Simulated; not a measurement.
## What goes wrong in a band-gap calculation: NaF (Villiaumite)

How do typical input mistakes show in the output? The test case is NaF (Villiaumite).

Method: DFT, PBE, plane waves, PAW; PAW set soft_1.

The database entry behind the starting cell differs from later determinations by our own check (0.1 to 0.3 % short, probably kX units), so it need not match the best structure at ambient conditions.

### 1. The structure

The structure is cubic, space group Fm-3m (No. 225). The conventional cell has a = 4.620 Å, b = 4.620 Å, c = 4.620 Å, α = 90.00°, β = 90.00°, γ = 90.00°. Nearest to Na lie 6 F at 2.31 Å. F has 6 Na at 2.31 Å nearest. Farther neighbours and most contacts between anions are not listed.

The cell and positions come from the Crystallography Open Database and are kept as given unless a step says otherwise.

### 2. The sound run: PBE bands

Levels along a band path, at the cheap level, show where the edges lie and whether the meshes to come will hold them.

File input.yaml:

```yaml
crystal:
  lattice:
    - [0.0, 2.31, 2.31]
    - [2.31, 0.0, 2.31]
    - [2.31, 2.31, 0.0]
  atoms:
    - { symbol: Na, position: [0.0, 0.0, 0.0] }
    - { symbol: F, position: [0.5, 0.5, 0.5] }
kpoints:
  mp_grid: { grid: [8, 8, 8] }
  band_path:
    path:
      - [[0.0, 0.0, 0.0], [0.5, 0.0, 0.5], [0.625, 0.25, 0.625]]
      - [[0.375, 0.375, 0.75], [0.0, 0.0, 0.0], [0.5, 0.5, 0.5], [0.5, 0.25, 0.75], [0.5, 0.0, 0.5]]
    npoints: 10
hamiltonian:
  xc: pbe
  pseudopotentials: { kind: paw, paw: { folder: soft_1 } }
scf:
  occupations: { method: fermi_dirac, width: 0.02 }
  n_extra_bands: 4
output:
  eigenvalues: true
```

The run is started by

```bash
> dft run input.yaml --threads 24 --pin off --max-ram 82944MiB --backend cuda --events-out ev --progress --plain --runs-dir out --devices 1 --max-vram 78GiB
```

Numbers of over 12 decimals in the logs are rounded to 6 here.

The log of the run:

```text
scf.n_extra_bands = 4 over 8 filled bands (N_el = 16.0): the run solves 12 bands
GPUs: using 1 of 1 available (devices: 1).
Engine: dft, aarch64-unknown-linux-gnu
Pseudopotentials: kind: paw
Pseudopotential: Na, paw, valence charge 9, recommended cutoff 420 eV (normal), soft_1/Na.paw
Pseudopotential: F, paw, valence charge 7, recommended cutoff 420 eV (normal), soft_1/F.paw
Functional definition: PBE
  parameter kappa = 0.804
  parameter beta = 0.066725
  exchange = pbe_x(kappa = kappa, mu = beta*pi^2/3)
  correlation = pbe_c(beta = beta)
device memory: the entry about to start is reckoned to put 0.6 GiB on a device that reports 163.7 GiB free (of which the cap on the GPU budget leaves the run 78.0 GiB)
GPU FFT provider: cuFFT
GPU libraries: cuBLAS 13.8.1, cuFFT 12.4.0, cuSOLVER 12.3.2
GPU matrix products: emulated (plane waves: as basis.precision tells), large ones in fixed point in workspaces of 1.00 GiB
Crystal: 2 atoms, lattice volume = 24.653 Å³
Basis set: ecut = 420 eV, 531 PW (Γ)
Bands: 12, of which v1, the nominal top of the filled ones, is band 8 counted from 1 (7 counted from 0)
Symmetry: 48 space group operations
Space group: Fm-3m (ITA 225), of the structure as read, at distance tolerance 2.9e-5 Å
k-points: 29 of 512
Non-local potential: Na, projectors of the file, l = 0: 3, l = 1: 2, l = 2: 1
Non-local potential: F, projectors of the file, l = 0: 2, l = 1: 2, l = 2: 1
PAW form: soft (Blöchl's): semilocal exchange-correlation on the pseudo side does not see the compensation charge
PAW one-centre angular grid: Na, 110 points (default); XC on 64 Gauss nodes
PAW one-centre angular grid: F, 110 points (default); XC on 64 Gauss nodes
Initial density: superposition of atomic densities (chi_scale 0.1, normalization cell, long waves kept (reshape's long-wave potential 0.00 eV rms))
Initial wavefunctions: pseudopotential atomic-orbital guess
GPU buffer pool allocated for 13824 grid points (all kernels)
GPU transforms: local potential and band sums: pruned to the plane-wave sphere, on 24×24×24
Functional: x = pbe(κ = 0.804, μ = 0.219515), c = pbe(β = 0.066725)
SCF iter   1: F=—  HF=-2299.952431 eV  |F-HF|=—  |Δ(HF+E_count)|=         —  Δρ=2.02e-1  dr2=7.16e0  ethr=3.10e-3  ⟨swp⟩=6.0  Hψ=2091  notcnv=0
preconditioner: auto → none  [insulator: Δε(μ)=3.139 eV  Ē_g=17.805 eV  σ=0.020 eV  W_gap=1.00  n_scr=8 (ndim 8)  ℏωp=21.2 eV  f_vac=0.000  D(μ)=0.00/eV (n_scr^D=0)  ε∞_Penn≈2.4]
SCF iter   2: F=—  HF=-2297.608278 eV  |F-HF|=—  |Δ(HF+E_count)|=    2.34e0  Δρ=4.55e-2  dr2=5.55e-1  ethr=3.10e-3  ⟨swp⟩=3.0  Hψ=1045  notcnv=0
SCF iter   3: F=—  HF=-2297.431486 eV  |F-HF|=—  |Δ(HF+E_count)|=   1.77e-1  Δρ=9.80e-3  dr2=2.11e-2  ethr=3.10e-3  ⟨swp⟩=2.8  Hψ=623  notcnv=0
SCF iter   4: F=—  HF=-2297.425010 eV  |F-HF|=—  |Δ(HF+E_count)|=   6.48e-3  Δρ=8.15e-4  dr2=1.49e-4  ethr=1.32e-4  ⟨swp⟩=2.1  Hψ=934  notcnv=0
SCF iter   5: F=—  HF=-2297.425045 eV  |F-HF|=—  |Δ(HF+E_count)|=   3.50e-5  Δρ=2.29e-4  dr2=5.45e-6  ethr=9.28e-7  ⟨swp⟩=2.5  Hψ=571  notcnv=0
SCF iter   6: F=—  HF=-2297.425086 eV  |F-HF|=—  |Δ(HF+E_count)|=   4.07e-5  Δρ=1.20e-4  dr2=2.75e-6  ethr=3.41e-8  ⟨swp⟩=2.0  Hψ=580  notcnv=0
SCF iter   7: F=-2297.425085 eV  HF=-2297.425085 eV  |F-HF|=2.21e-9  |Δ(HF+E_count)|=   3.39e-7  Δρ=9.41e-6  dr2=1.65e-8  ethr=6.25e-10  ⟨swp⟩=2.2  Hψ=1602  notcnv=0
SCF 1 converged in 7 iterations: F = -2297.425085 eV  dr2 = 1.65e-8
[...]
device memory: the entry about to start is reckoned to put 0.7 GiB on a device that reports 163.7 GiB free (of which the cap on the GPU budget leaves the run 78.0 GiB)
NSCF: frozen V_eff on 62 k-points, pencils in batches of 32, up to order 56
SCF converged after 7 iterations
Free energy (F): -2297.425085 eV
Harris-Foulkes:  -2297.425085 eV  (|F-HF|=2.21e-9)
Internal energy: -2297.425085 eV  (E = F + TS)
E sigma→0 (E₀):  -2297.425085 eV
Fermi energy:    4.184667 eV
--- Per-component energies (eV) ---
  E_band       = -233.909439
  E_kinetic    = 312.947771
  E_local      = -1846.045150  (includes V_loc(G=0)·N_el)
  E_nonlocal   = 365.680615
  E_hartree    = 626.481058
  E_xc         = -115.453995
  E_vxc        = -148.167703  (∫ρ·V_xc dr)
  E_paw        = -498.199201  (= ΣΔE_a)
  E_vpaw       = -171.283146  (= ΣTr[D̂ρ^β])
  E_aug_tail   = 0.000740  (compensation charges beyond the density's cutoff)
  E_ewald      = -1142.836923
  E_smearing   = -0.000000  (= −TS)
  E_closure    = 0.000000  (closes the sum)
  Σ components = -2297.425085   (vs F -2297.425085, Δ=0.00e0)
--- Band table (eV; the first three rows and the last of 29) ---
  k-point 0: bands = [... 4 lower, -17.9345, 0.9840, 0.9840, 0.9840, 7.3492, 20.0309, 20.0309, 20.0309]
  k-point 1: bands = [... 4 lower, -17.7164, 0.6871, 0.9459, 0.9459, 7.8977, 18.2967, 20.2723, 20.2723]
  k-point 2: bands = [... 4 lower, -17.4387, 0.0820, 0.8541, 0.8541, 9.2215, 16.2072, 20.8054, 20.8054]
  k-point 28: bands = [... 4 lower, -17.4756, 0.1040, 0.1040, 0.4073, 14.2734, 14.2734, 16.3101, 17.9638]
```

Run time: 1.2 s. Hardware: 1 × NVIDIA GB200 (shared by 2 runs) with 24 threads of Arm Neoverse V2, shared host; peak memory 0.97 GiB; 2 s of CPU time.

In the SCF lines HF is the Harris–Foulkes energy and dr2 the Hartree energy of the density residual, in eV; the loop may stop once dr2 is under the threshold and the program's other checks hold. Hψ counts applications of the Hamiltonian.

Numbers from this step:

```yaml
filled_bands: 8
gap: 6.365 eV
valence_top_at: Γ
conduction_bottom_at: Γ
least_direct_gap: 6.365 eV
```

The gap is direct, at Γ.

### 3. Faulty input 1

input.yaml, the sections that differ from step 2:

```yaml
kpoints:
  mp_grid: { grid: [3, 3, 3] }
# crystal, hamiltonian, scf, output: as in step 2
```

The log of the run:

```text
[...]
GPUs: using 1 of 1 available (devices: 1).
[...]
GPU FFT provider: cuFFT
GPU libraries: cuBLAS 13.8.1, cuFFT 12.4.0, cuSOLVER 12.3.2
[...]
Crystal: 2 atoms, lattice volume = 24.653 Å³
Basis set: ecut = 420 eV, 531 PW (Γ)
Bands: 12, of which v1, the nominal top of the filled ones, is band 8 counted from 1 (7 counted from 0)
[... 1 set-up line left out ...]
[...]
k-points: 4 of 27
[...]
GPU buffer pool allocated for 13824 grid points (all kernels)
[...]
SCF iter   1: F=—  HF=-2299.919582 eV  |F-HF|=—  |Δ(HF+E_count)|=         —  Δρ=2.01e-1  dr2=7.00e0  ethr=3.10e-3  ⟨swp⟩=6.0  Hψ=288  notcnv=0
[...]
SCF iter   7: F=-2297.419404 eV  HF=-2297.419404 eV  |F-HF|=2.58e-9  |Δ(HF+E_count)|=   1.81e-7  Δρ=6.38e-6  dr2=7.84e-9  ethr=6.25e-10  ⟨swp⟩=1.8  Hψ=166  notcnv=0
SCF 1 converged in 7 iterations: F = -2297.419404 eV  dr2 = 7.84e-9
[...]
SCF converged after 7 iterations
Free energy (F): -2297.419404 eV
[...]
Internal energy: -2297.419404 eV  (E = F + TS)
E sigma→0 (E₀):  -2297.419404 eV
Fermi energy:    4.185394 eV
[...]
--- Band table (eV) ---
  k-point 0: bands = [... 4 lower, -17.9373, 0.9952, 0.9952, 0.9952, 7.3536, 20.0336, 20.0336, 20.0336]
  k-point 1: bands = [... 4 lower, -17.2888, -0.2746, 0.8011, 0.8011, 10.2776, 15.0539, 21.0771, 21.0771]
  k-point 2: bands = [... 4 lower, -17.5796, -0.1550, 0.6804, 0.6804, 11.2238, 15.1028, 18.1615, 20.6819]
  k-point 3: bands = [... 4 lower, -17.3831, -0.0406, 0.0792, 0.6528, 13.2526, 14.4084, 16.5348, 20.9924]
```

Elapsed: 2.1 s, on 1 × NVIDIA GB200 (shared by 2 runs) with 24 threads; peak memory 0.92 GiB.

It printed:

```
Fermi energy     : 4.185 eV
gap              : 6.358 eV
least direct gap : 6.358 eV
```

**Question.** What is wrong here?

The run ended normally, though the input holds a fault or crude settings.

The fault: gap read off a coarse mesh, no band path. The gap is then the least over a few points, which may miss the edges; the density is rough too. The gap by band count reads 6.36 eV against 6.37 eV.

### 4. Faulty input 2

input.yaml, the sections that differ from step 3:

```yaml
kpoints:
  mp_grid: { grid: [8, 8, 8] }
scf:
  occupations: { method: fixed }
  n_extra_bands: 4
basis:
  ENCUT: 500
# crystal, hamiltonian, output: as in step 3
```

The log of the run:

```text
Error: YAML parse error: error: line 20 column 3: unknown field `ENCUT`, expected one of ecutwfc, ecutrho_ratio, smooth_cutoff_half_width, xc_grid, low_memory, fft_grid_basis, precision, gaussian, splines
  --> <input>:20:3
   |
18 |   eigenvalues: true
19 | basis:
20 |   ENCUT: 500
   |   ^ unknown field `ENCUT`, expected one of ecutwfc, ecutrho_ratio, smooth_cutoff_half_width, xc_grid, low_memory, fft_grid_basis, precision, gaussian, splines
```

Wall time 0.02 s (24 threads); peak memory 0.018 GiB.

Q: What is wrong here?

The run ended with an error.

The program's message: “Error: YAML parse error: error: line 20 column 3: unknown field `ENCUT`, expected one of ecutwfc, ecutrho_ratio, smooth_cutoff_half_width, xc_grid, low_memory, fft_grid_basis, precision, gaussian, spl …”

The fault: a key or word of another program. The word belongs to another program; here the wavefunction cutoff is basis.ecutwfc, the mesh kpoints.mp_grid and the screened hybrid hse06.

### 5. Faulty input 3

input.yaml, the sections that differ from step 4:

```yaml
kpoints:
  mp_grid: { grid: [8, 8, 8] }
  band_path:
    path:
      - [0.0, 0.0, 0.0]
      - [0.5, 0.0, 0.5]
      - [0.625, 0.25, 0.625]
      - [0.375, 0.375, 0.75]
      - [0.5, 0.5, 0.5]
      - [0.5, 0.25, 0.75]
    npoints: 1
scf:
  occupations: { method: fixed }
  n_extra_bands: 4
  max_iter: 3
# crystal, hamiltonian, output: as in step 4
# basis: removed
```

The log of the run:

```text
scf.n_extra_bands = 4 over 8 filled bands (N_el = 16.0): the run solves 12 bands
GPUs: using 1 of 1 available (devices: 1).
[... 9 set-up lines left out ...]
device memory: the entry about to start is reckoned to put 0.6 GiB on a device that reports 178.6 GiB free (of which the cap on the GPU budget leaves the run 78.0 GiB)
GPU FFT provider: cuFFT
GPU libraries: cuBLAS 13.8.1, cuFFT 12.4.0, cuSOLVER 12.3.2
GPU matrix products: emulated (plane waves: as basis.precision tells), large ones in fixed point in workspaces of 1.00 GiB
Crystal: 2 atoms, lattice volume = 24.653 Å³
Basis set: ecut = 420 eV, 531 PW (Γ)
Bands: 12, of which v1, the nominal top of the filled ones, is band 8 counted from 1 (7 counted from 0)
[... 2 set-up lines left out ...]
k-points: 29 of 512
[... 7 set-up lines left out ...]
GPU buffer pool allocated for 13824 grid points (all kernels)
GPU transforms: local potential and band sums: pruned to the plane-wave sphere, on 24×24×24
[... 1 set-up line left out ...]
SCF iter   1: F=—  HF=-2299.953653 eV  |F-HF|=—  |Δ(HF+E_count)|=         —  Δρ=2.03e-1  dr2=7.17e0  ethr=3.10e-3  ⟨swp⟩=5.2  Hψ=3999  notcnv=0
preconditioner: auto → none  [insulator: Δε(μ)=3.139 eV  Ē_g=17.805 eV  n_scr=8 (ndim 8)  ℏωp=21.2 eV  f_vac=0.000  ε∞_Penn≈2.4]
SCF iter   2: F=—  HF=-2297.953151 eV  |F-HF|=—  |Δ(HF+E_count)|=    2.00e0  Δρ=1.18e-1  dr2=1.98e0  ethr=3.10e-3  ⟨swp⟩=6.1  Hψ=3427  notcnv=0
SCF iter   3: F=—  HF=-2297.417405 eV  |F-HF|=—  |Δ(HF+E_count)|=   5.36e-1  Δρ=2.02e-2  dr2=8.70e-2  ethr=3.10e-3  ⟨swp⟩=5.5  Hψ=2869  notcnv=0
Error: did not converge after 3 iterations: dr2 = 8.70e-2 (threshold 1.00e-7), under the density mixer `msr1`, which `scf.mixing.algorithm: auto` chose by the deck's other keys (type `scf.mixing.algorithm: msr1` to keep it); at k-index 0, counted from 0 in this SCF's own list of k-points, the highest band that the last eigensolve's fill by count filled, 0.906372 eV, and the lowest that it left empty, 6.976930 eV, lay [...]
```

The job ended after 0.72 s (1 × NVIDIA GB200 (shared by 2 runs) with 24 threads; peak memory 0.93 GiB).

Q: What is wrong here?

No converged result was reached; the numbers in the log don't describe the system.

The program's message: “Error: did not converge after 3 iterations: dr2 = 8.70e-2 (threshold 1.00e-7), under the density mixer `msr1`, which `scf.mixing.algorithm: auto` chose by the deck's other keys (type `scf.mixing.algor …”

The fault: too few SCF iterations. The loop ends before the density is self-consistent.

### 6. Faulty input 4

input.yaml, the sections that differ from step 5:

```yaml
kpoints:
  mp_grid: { grid: [1, 1, 1] }
scf:
  occupations: { method: fermi_dirac, width: 0.02 }
  n_extra_bands: 4
# crystal, hamiltonian, output: as in step 5
```

The log of the run:

```text
[...]
GPUs: using 1 of 1 available (devices: 1).
[...]
GPU FFT provider: cuFFT
GPU libraries: cuBLAS 13.8.1, cuFFT 12.4.0, cuSOLVER 12.3.2
[...]
Crystal: 2 atoms, lattice volume = 24.653 Å³
Basis set: ecut = 420 eV, 531 PW (Γ)
Bands: 12, of which v1, the nominal top of the filled ones, is band 8 counted from 1 (7 counted from 0)
[... 1 set-up line left out ...]
[...]
k-points: 1
[...]
GPU buffer pool allocated for 13824 grid points (all kernels)
[...]
SCF iter   1: F=—  HF=-2294.287340 eV  |F-HF|=—  |Δ(HF+E_count)|=         —  Δρ=1.34e-1  dr2=2.72e0  ethr=3.10e-3  ⟨swp⟩=6.0  Hψ=71  notcnv=0
[...]
SCF iter   7: F=-2293.286148 eV  HF=-2293.286148 eV  |F-HF|=6.05e-9  |Δ(HF+E_count)|=   6.20e-8  Δρ=6.26e-6  dr2=4.00e-9  ethr=6.09e-10  ⟨swp⟩=3.0  Hψ=40  notcnv=0
SCF 1 converged in 7 iterations: F = -2293.286148 eV  dr2 = 4.00e-9
[...]
SCF converged after 7 iterations
Free energy (F): -2293.286148 eV
[...]
Internal energy: -2293.286148 eV  (E = F + TS)
E sigma→0 (E₀):  -2293.286148 eV
Fermi energy:    5.459200 eV
[...]
--- Band table (eV) ---
  k-point 0: bands = [... 4 lower, -15.9851, 3.1487, 3.1487, 3.1487, 7.7477, 20.2280, 20.2280, 20.2280]
```

It took 0.96 s on 1 × NVIDIA GB200 (shared by 2 runs) with 24 threads; peak memory 0.79 GiB; 1.1 s of CPU time.

It printed:

| Property | Result |
| --- | --- |
| Fermi energy | 5.459 eV |
| gap | 4.599 eV |
| least direct gap | 4.599 eV |

Question: What is the fault?

The run ended normally, though the input holds a fault or crude settings.

The fault: gap read at the zone centre alone. One k point gives a poor density, and only the levels at Γ. The gap by band count reads 4.60 eV against 6.37 eV.

### 7. What came out

* sound run: gap 6.37 eV
* gap read off a coarse mesh, no band path: converged, gap 6.36 eV
* a key or word of another program: refused
* too few SCF iterations: not converged
* gap read at the zone centre alone: converged, gap 4.60 eV

2 of the 4 faulty inputs ran to the end and printed a gap: a normal exit is no proof of a sound input, and warnings, forces and pressure in the log are worth a look. One did no harm to the gap here: gap read off a coarse mesh, no band path.

[Paths, hosts, dates, memory and timing lines, banners, echoed tables and standing remarks are left out of the program output.]

[Logs are printed without paths, hosts, clocks, repeated set-up lines and the standing remarks that a program may print on its own settings, such as how far it seeks lower states.]

[Runs of the session that timed out or met a known fault of the program may be left out.]

[Cells called generated may have been cut or substituted from an entry of the Crystallography Open Database or the Materials Project.]

[Hosts, paths, dates, database ids (printed as entryN), source tags and the programs' standing remarks are cut or masked in the printed files.]
